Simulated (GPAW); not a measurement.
# The F K excitation threshold of CaF2 (Fluorite, Fm-3m) under uniform strain

For each volume the threshold was computed as E(hole) − E(ground) plus the lowest empty eigenvalue of the hole cell (GPAW, PBE, 12-atom cell, total energies on 3×3×3 k points, the eigenvalue on 5×5×5, hole spin-paired). The values are raw, 10 eV above the value with the free atom's term for the hole's spin taken off; only their change is used. The threshold is the spectrum's zero, where absorption may be weak, not the visible edge.

| volume | ln(V/V₀) | threshold (eV) |
| --- | --- | --- |
| V × 0.94 | -0.06188 | 696.476 |
| V × 0.97 | -0.03046 | ? |
| V × 1 | +0.00000 | 696.074 |
| V × 1.03 | +0.02956 | 695.886 |
| V × 1.06 | +0.05827 | 695.710 |

Question: Fit a straight line in ln(V/V₀), give its slope, and predict the threshold at V × 0.97.

The means of the given rows are x̄ = +0.00649 and Ē = 696.036 eV. Σ(x − x̄)(E − Ē) = -0.05067 and Σ(x − x̄)² = 0.00793, so the slope is -6.39 eV, and the line passes the given rows within 0.004 eV. At x = -0.03046 it gives 696.036 + (-6.39) × (-0.03695) = 696.273 eV. The run gives 696.270 eV, a miss of +0.003 eV over a total move of -0.766 eV. The slope is the clamped-ion volume deformation potential of the lowest empty level of the hole cell on this mesh (the hole may pull it below the band edge) against the F 1s level, with the hole's relaxation included: the threshold falls by 0.064 eV for 1 % of expansion. The charged cell's image error also scales with the cell's size and isn't taken out.

Wall times in the study that this comes from, which may hold more runs than are used here (GPAW, PBE, CaF2, cutoff 500 eV), all on 4 MPI ranks of Intel Xeon Platinum 8488C (Sapphire Rapids), shared host:

| run | atoms | k-mesh | spectrum's k-mesh | empty bands | core hole | wall time |
| --- | --- | --- | --- | --- | --- | --- |
| SCF | 3 | 8×8×8 | – | – | – | 5.2 s |
| core-level spectrum | 12 | 3×3×3 | 5×5×5 | 100 | FCH | 47 s |
| core-level spectrum | 12 | 3×3×3 | 5×5×5 | 94 | FCH | 40 s |
| core-level spectrum | 12 | 3×3×3 | 5×5×5 | 97 | FCH | 41 s |
| core-level spectrum | 12 | 3×3×3 | 5×5×5 | 103 | FCH | 48 s |
| core-level spectrum | 12 | 3×3×3 | 5×5×5 | 106 | FCH | 48 s |

[Hosts, paths, dates, database ids (printed as entryN), source tags and the programs' standing remarks are cut or masked in the printed files.]

[Lists of maxima count a maximum above −3 eV only where it reaches 4 % of the highest in the window and stands out from its surroundings by 2 % of it (1.5 % where it reaches 55 %); shoulders and weaker maxima are passed over, and of the rest the first, up to two pre-edge ones and the few strongest are named.]
